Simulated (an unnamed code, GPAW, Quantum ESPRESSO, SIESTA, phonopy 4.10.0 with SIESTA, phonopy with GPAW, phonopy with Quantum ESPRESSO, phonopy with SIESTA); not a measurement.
# BiClO (P4/nmm): frozen phonons in the unit cell, part 2 of 2

Is this structure of BiClO (P4/nmm) stable at the zone centre, and do the programs agree?

Quantum ESPRESSO 7.5; DFT LDA, scalar-relativistic, plane waves, JTH PAW pseudopotentials (first level; the others are named where they enter).

So far, highest optical zone-centre mode (no LO-TO term) (cm⁻¹): step 5 (force constants by phonopy, Quantum ESPRESSO LDA (own cell)) 477; step 8 (from forces to phonons, GPAW LDA (own cell)) 476.

## 10. Relaxing the cell, SIESTA LDA DZP

A level has its own equilibrium cell, which is sought here; levels that aren't relaxed below take the first one's cell. Strictly confined atomic orbitals (DZP) keep the basis small; forces then carry an error of the basis and a ripple from the real-space grid.

This step: DFT LDA, numerical atomic orbitals (DZP), PseudoDojo norm-conserving pseudopotentials converted to PSML (SIESTA 5.4.2).

relax.py

```python
import os
import numpy as np
from ase.io import read, write
from ase.units import Rydberg
from ase.calculators.siesta import Siesta
from ase.calculators.siesta.parameters import Species
from ase.constraints import FixSymmetry
from ase.optimize import BFGS
from ase.filters import FrechetCellFilter

def calculator(label):
    return Siesta(label='siesta', directory=label, command='mpirun -n 4 siesta < PREFIX.fdf > PREFIX.out', xc='PW92', basis_set='DZP',
                  energy_shift=0.005 * Rydberg, mesh_cutoff=800 * Rydberg, spin='non-polarized', pseudo_path=os.path.abspath('pseudo'), symlink_pseudos=True,
                  species=[Species(symbol=e, basis_set='DZP', pseudopotential=e + '.psml') for e in ['Bi', 'Cl', 'O']],
                  fdf_arguments={'kgrid.MonkhorstPack': ['6 0 0 0.0', '0 6 0 0.0', '0 0 4 0.0'], 'SCF.DM.Tolerance': 1e-6, 'MaxSCFIterations': 200, 'SCF.MustConverge': True,
                                 'ElectronicTemperature': '0.01 eV', 'SCF.Mixer.Weight': 0.2, 'SCF.Mixer.History': 8, 'Diag.ParallelOverK': True,
                                 'Grid.CellSampling': ['0.5 0.5 0.0', '0.5 0.0 0.5', '0.0 0.5 0.5']})

atoms = read('POSCAR')
atoms.set_constraint(FixSymmetry(atoms, symprec=1e-3))
atoms.calc = calculator('relax')
opt = BFGS(FrechetCellFilter(atoms), trajectory='relax.traj')
if not opt.run(fmax=0.002, steps=80):
    raise RuntimeError('relaxation not converged')
print('cell', atoms.cell.cellpar().round(4), 'volume per atom', round(atoms.get_volume() / len(atoms), 4))
```

POSCAR

```
Bi Cl O 
 1.0000000000000000
     3.8466543999999998    0.0000000000000000    0.0000000000000000
     0.0000000000000000    3.8466543999999998    0.0000000000000000
     0.0000000000000000    0.0000000000000000    7.1585213999999970
 Bi  Cl  O  
   2   2   2
Direct
  0.5000000000000000  0.0000000000000000  0.3252703000000000
  0.0000000000000000  0.5000000000000000  0.6747297000000000
  0.0000000000000000  0.5000000000000000  0.1446194000000000
  0.5000000000000000  0.0000000000000000  0.8553805999999999
  0.0000000000000000  0.0000000000000000  0.4999999999999999
  0.5000000000000000  0.5000000000000000  0.4999999999999999
```

Run with:

```bash
$ python relax.py
```

Step by step:

```
step  energy less that of the first step (eV)  largest force (eV/Å)  volume (Å³)
   1                                   0.0000                0.6858       105.92
   2                                  -0.0152                0.4428       106.17
   3                                  -0.0297                0.0848       106.77
   4                                  -0.0306                0.0796       106.88
   5                                  -0.0346                0.0897       107.51
   6                                  -0.0354                0.0313       107.66
   7                                  -0.0358                0.0253       107.68
   8                                  -0.0361                0.0561       107.65
   9                                  -0.0370                0.1105       107.53
  10                                  -0.0382                0.1399       107.33
  11                                  -0.0394                0.1093       107.09
  12                                  -0.0400                0.0432       106.97
  13                                  -0.0401                0.0194       106.97
  14                                  -0.0401                0.0184       106.97
  15                                  -0.0401                0.0152       106.97
  16                                  -0.0402                0.0130       106.93
  17                                  -0.0402                0.0096       106.87
  18                                  -0.0402                0.0028       106.83
  19                                  -0.0402                0.0002       106.83
```

```
conventional cell, symmetrised  before  after  change
                         a (Å)   3.847  3.891  +1.2 %
                         b (Å)   3.847  3.891  +1.2 %
                         c (Å)   7.159  7.055  -1.4 %
              volume (Å³/atom)   17.65  17.80  +0.9 %
```

The atoms that moved most (Å, as changes of fractional coordinates times the final cell):

```
atom     dx     dy      dz  length
 Bi1  0.000  0.000  -0.035   0.035
 Bi2  0.000  0.000   0.035   0.035
 Cl3  0.000  0.000  -0.023   0.023
 Cl4  0.000  0.000   0.023   0.023
```

The relaxed structure:

```
CELL_PARAMETERS angstrom
3.89130 0.00000 0.00000
0.00000 3.89130 0.00000
0.00000 0.00000 7.05491
ATOMIC_POSITIONS crystal
Bi 0.50000 0.00000 0.32030
Bi 0.00000 0.50000 0.67970
Cl 0.00000 0.50000 0.14142
Cl 0.50000 0.00000 0.85858
O 0.00000 0.00000 0.50000
O 0.50000 0.50000 0.50000
```

Numbers from this step:

| Quantity | Value |
| --- | --- |
| volume per atom | 17.80 Å³ |

Its volume is 0.9 % above that of the first level.

## 11. Forces on displaced atoms, SIESTA LDA DZP (own cell)

forces.py

```python
import os
import numpy as np
from ase.io import read, write
from ase.units import Rydberg
from ase.calculators.siesta import Siesta
from ase.calculators.siesta.parameters import Species
from glob import glob

def calculator(label):
    return Siesta(label='siesta', directory=label, command='mpirun -n 4 siesta < PREFIX.fdf > PREFIX.out', xc='PW92', basis_set='DZP',
                  energy_shift=0.005 * Rydberg, mesh_cutoff=800 * Rydberg, spin='non-polarized', pseudo_path=os.path.abspath('pseudo'), symlink_pseudos=True,
                  species=[Species(symbol=e, basis_set='DZP', pseudopotential=e + '.psml') for e in ['Bi', 'Cl', 'O']],
                  fdf_arguments={'kgrid.MonkhorstPack': ['6 0 0 0.0', '0 6 0 0.0', '0 0 4 0.0'], 'SCF.DM.Tolerance': 1e-6, 'MaxSCFIterations': 200, 'SCF.MustConverge': True,
                                 'ElectronicTemperature': '0.01 eV', 'SCF.Mixer.Weight': 0.2, 'SCF.Mixer.History': 8, 'Diag.ParallelOverK': True,
                                 'Grid.CellSampling': ['0.5 0.5 0.0', '0.5 0.0 0.5', '0.0 0.5 0.5']})

forces = []
for name in sorted(glob('POSCAR-*')):
    atoms = read(name, format='vasp')
    atoms.calc = calculator(name.replace('POSCAR', 'disp'))
    forces.append(atoms.get_forces())
    print(name, 'energy', round(atoms.get_potential_energy(), 6), 'eV  largest force', round(float(abs(forces[-1]).max()), 5), 'eV/A', flush=True)
np.save('forces.npy', np.array(forces))
```

POSCAR

```
Bi Cl O 
 1.0000000000000000
     3.8913034000000000    0.0000000000000000    0.0000000000000000
     0.0000000000000000    3.8913034000000000    0.0000000000000000
     0.0000000000000000    0.0000000000000000    7.0549096000000002
 Bi  Cl  O  
   2   2   2
Direct
  0.5000000000000000  0.0000000000000000  0.3202987999999999
  0.0000000000000000  0.5000000000000000  0.6797012000000000
  0.0000000000000000  0.5000000000000000  0.1414241000000000
  0.5000000000000000  0.0000000000000000  0.8585758999999998
  0.0000000000000000  0.0000000000000000  0.4999999999999999
  0.5000000000000000  0.5000000000000000  0.4999999999999999
```

displace.py

```python
import phonopy
from phonopy.interface.calculator import read_crystal_structure, write_supercells_with_displacements

cell, info = read_crystal_structure('POSCAR', interface_mode='vasp')
ph = phonopy.Phonopy(cell, supercell_matrix=[1, 1, 1], primitive_matrix='P')
ph.generate_displacements(distance=0.02)
write_supercells_with_displacements('vasp', ph.supercell, ph.supercells_with_displacements)
ph.save('phonopy_disp.yaml')
print(len(ph.supercells_with_displacements), 'displaced supercells of', len(ph.supercell), 'atoms')
```

Run with:

```bash
$ python displace.py
$ python forces.py
```

Numbers from this step:

```
net force left over, by displaced cell : 1.10e-4, 3.00e-4, 1.10e-4, 7.00e-5, 6.50e-4, 6.40e-4 eV/Å
```

The largest force components lie between 0.069 and 0.27 eV/Å.

## 12. From forces to phonons, SIESTA LDA DZP (own cell)

phonons.py

```python
import numpy as np
import phonopy

ph = phonopy.load('phonopy_disp.yaml', produce_fc=False, is_nac=False)
f = np.load('forces.npy')
ph.forces = f - f.mean(axis=1, keepdims=True)
ph.produce_force_constants()
ph.symmetrize_force_constants()
ph.run_qpoints([[0, 0, 0]])
print('THz', np.round(ph.qpoints.frequencies[0], 3))
ph.set_irreps([0, 0, 0], degeneracy_tolerance=0.05)
ph.show_irreps()
```

Run with:

```bash
$ python phonons.py
```

Worked out from the results:

| Property | Result |
| --- | --- |
| highest optical zone-centre mode (no LO-TO term) | 481.2 cm⁻¹ |
| lowest optical zone-centre mode | 81 cm⁻¹ |

No LO-TO term; unit eigenvectors of the mass-weighted matrix. The modes at Γ (shares of kinetic energy by element, %):

```
mode  frequency (cm⁻¹)  Bi %  Cl %  O %
   1               0.0    80    14    6
   2               0.0    80    14    6
   3               0.0    80    14    6
   4              81.0    98     1    0
   5              81.0    98     1    0
   6             119.3    16    83    1
   7             119.3    16    83    1
   8             144.3    16    84    0
   9             155.0    82    18    0
  10             168.4     1    99    0
  11             168.4     1    99    0
  12             199.9    18    82    0
  13             331.4     4     3   93
  14             331.4     4     3   93
  15             413.9     0     0  100
  16             464.3     0     0  100
  17             464.3     0     0  100
  18             481.2     4     2   93
```

The highest optical mode goes from 477 cm⁻¹ in the first level to 481 cm⁻¹, in a cell 0.9 % larger.

## 13. The two compared: Quantum ESPRESSO LDA JTH PAW 50 (own cell) and SIESTA LDA DZP (own cell)

Modes are paired by rank here, not by symmetry.

Numbers from this step:

* root-mean-square difference: 14.89 cm⁻¹
* largest difference: 30.24 cm⁻¹

The 12 of 15 modes that differ most. Frequencies side by side:

```
q (reciprocal lattice)  mode  Quantum ESPRESSO LDA JTH PAW 50 (own cell) (cm⁻¹)  SIESTA LDA DZP (own cell) (cm⁻¹)
                 0 0 0     4                                              76.02                                81
                 0 0 0     5                                              76.02                                81
                 0 0 0     6                                              102.2                             119.3
                 0 0 0     7                                              102.2                             119.3
                 0 0 0     8                                              133.9                             144.3
                 0 0 0    10                                              157.8                             168.4
                 0 0 0    11                                              157.8                             168.4
                 0 0 0    13                                              301.2                             331.4
                 0 0 0    14                                              301.2                             331.4
                 0 0 0    15                                              403.1                             413.9
                 0 0 0    16                                              450.7                             464.3
                 0 0 0    17                                              450.7                             464.3
```

The largest difference on the solved modes is 30.2 cm⁻¹, 6.3 % of the first level's highest frequency, between 301 and 331 cm⁻¹ as paired by rank.

## 14. The ladder

Results are set side by side.

Optical modes at the zone centre, no LO-TO term. Levels:

```
                                     level  volume (Å³/atom)  highest (cm⁻¹)  median (cm⁻¹)  lowest optical (cm⁻¹)  imaginary modes
Quantum ESPRESSO LDA JTH PAW 50 (own cell)             17.65           476.6          157.8                     76                0
                   GPAW LDA 650 (own cell)             17.67           476.1          156.4                   74.4                0
                 SIESTA LDA DZP (own cell)              17.8           481.2          168.4                     81                0
```

The highest mode spans 476.1 to 481.2 cm⁻¹ over the rows.

## 15. Summary of results

```yaml
space_group_after_relaxation: P4/nmm
highest_and_lowest_optical_mode_quantum_espresso_lda_jth_paw_50_own_cell: 477 and 76 cm⁻¹
highest_and_lowest_optical_mode_gpaw_lda_650_own_cell: 476 and 74 cm⁻¹
highest_and_lowest_optical_mode_siesta_lda_dzp_own_cell: 481 and 81 cm⁻¹
highest_optical_zone_centre_mode_no_lo_to_term_first_level: 476.6 cm⁻¹
```

In words: With Quantum ESPRESSO LDA the optical modes of BiClO at the zone centre run from 76 to 477 cm⁻¹, so it is stable at Γ. Without the LO-TO term the highest polar mode is the transverse one. Each in its own relaxed cell, GPAW LDA 650 misses Quantum ESPRESSO LDA JTH PAW 50 by 0.42 %, and SIESTA LDA DZP, the farthest, misses it by 3.1 % of its highest frequency (root mean square). GPAW LDA 650 (own cell) and SIESTA LDA DZP (own cell) stand 3.5 % apart by the same measure. Where modes are paired by rank, a crossing of modes can hide larger changes than these shares show. No row of the table has an imaginary mode at the zone centre; other wavevectors were not solved. No LO-TO term was added to the displaced-cell results, so polar modes near Γ lack their splitting. These are harmonic frequencies at zero temperature: anharmonic shifts and linewidths and thermal expansion are left out. Spin-orbit coupling is left out, which can matter for the heavy elements here. The unnamed code's run uses PAW files made for PBE under another functional.

[Host names and launcher messages were left out of these logs when they were recorded.]

[Logs are printed without paths, hosts, clocks, repeated set-up lines and the standing remarks that a program may print on its own settings, such as how far it seeks lower states.]

[Hosts, paths, dates, database ids (printed as entryN), source tags and the programs' standing remarks are cut or masked in the printed files.]
